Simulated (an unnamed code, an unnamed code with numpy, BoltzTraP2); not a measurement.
# CdSe: Seebeck coefficient, 300 K against p-type doping, fitted and tested on a withheld row

System: CdSe, 1 Cd and 1 Se in the cell, space group F-43m. Cell as run: a = 4.248, b = 4.248, c = 4.248 Å, angles 60.0, 60.0, 60.0°, 2 atoms. From the study “Band extrema and thermoelectric coefficients of CdSe”.

Method: DFT LDA, scalar-relativistic, plane waves, PAW (unnamed code). Settings shared by all rows: cutoff 420 eV. The valence top is 3-fold degenerate, so holes have several branches whose masses depend on direction. Spin–orbit coupling, left out here, would split a branch off, which lowers the hole density of states and the p-type Seebeck coefficient. Semilocal functionals usually give gaps that are too small, and light masses that are too light along with them. Spin–orbit coupling is left out, which can shift and split bands of the heavier elements.

Boltzmann transport in rigid bands with a constant relaxation time, without phonon drag. Mean of the diagonal.

Computed values, one withheld:

| p-type doping (cm⁻³) | Seebeck coefficient, 300 K (μV/K) |
| --- | --- |
| 1.000e17 | ? |
| 1.000e18 | 583.1 |
| 3.000e18 | 488.7 |
| 1.000e19 | 385.5 |
| 3.000e19 | 292.4 |
| 1.000e20 | 193.6 |
| 3.000e20 | 113.3 |
| 1.000e21 | 55.6 |

**Question.** What Seebeck coefficient, 300 K should the row at p-type doping = 1.000e17 cm⁻³ hold? Fit a suitable law to the other rows.

**Law.** For a non-degenerate semiconductor the Seebeck coefficient moves by (k/e) ln 10 = 198 μV/K for each decade of carriers, a straight line in log10 n. Only rows with |S| over 200 μV/K (a picked bound, near the onset of degeneracy) and past any maximum of |S| are used. In symbols, S = c0 + c1 log10 n, with Seebeck coefficient, 300 K in μV/K.

**Fit.** Least squares on 4 rows: the means are 18.7385 for log10 n and 437.425 for the value; the sums about the means are Sxx = 1.22753 and Sxy = -241.669. So c1 = Sxy/Sxx = -196.874 and c0 = 437.425 − c1 × 18.7385 = 4126.55.

| p-type doping (cm⁻³) | log10 n | computed | fit | computed − fit |
| --- | --- | --- | --- | --- |
| 1.000e18 | 18 | 583.1 | 582.82 | 0.28 |
| 3.000e18 | 18.477 | 488.7 | 488.91 | -0.21 |
| 1.000e19 | 19 | 385.5 | 385.94 | -0.44 |
| 3.000e19 | 19.477 | 292.4 | 292.04 | 0.36 |

The slope is -197 μV/K a decade, 99 % of the non-degenerate 198.

**Prediction.** At p-type doping = 1.000e17 cm⁻³, log10 n = 17, so the law predicts 779.69 μV/K. The computed value is 774.8 μV/K, 4.89 below the prediction (0.6 % of it). The row lies beyond the fitted rows, so this is an extrapolation. The miss is 15 times the rms residual of the fit, 0.34.

So the prediction fails: the law follows the fitted rows but not this one.

Wall times in the study that this comes from, which may hold more runs than are used here (unnamed code, LDA, CdSe, 2 atoms, cutoff 420 eV), all on 2 threads of Arm Neoverse V2, shared host:

| run | k-mesh | dense mesh | runs | wall time |
| --- | --- | --- | --- | --- |
| SCF | 6×6×6 | – | 1 | 0.74 s |
| cell relaxation | 10×10×10 | – | 2 | 4.6 to 12 s each |
| SCF, dense-mesh levels and bands, from a saved state | 10×10×10 | 20×20×20 | 1 | 11 s |
| SCF and states at listed k-points, from a saved state | 10×10×10 | – | 1 | 5.4 s |

[Hosts, paths, dates, database ids (printed as entryN), source tags and the programs' standing remarks are cut or masked in the printed files.]
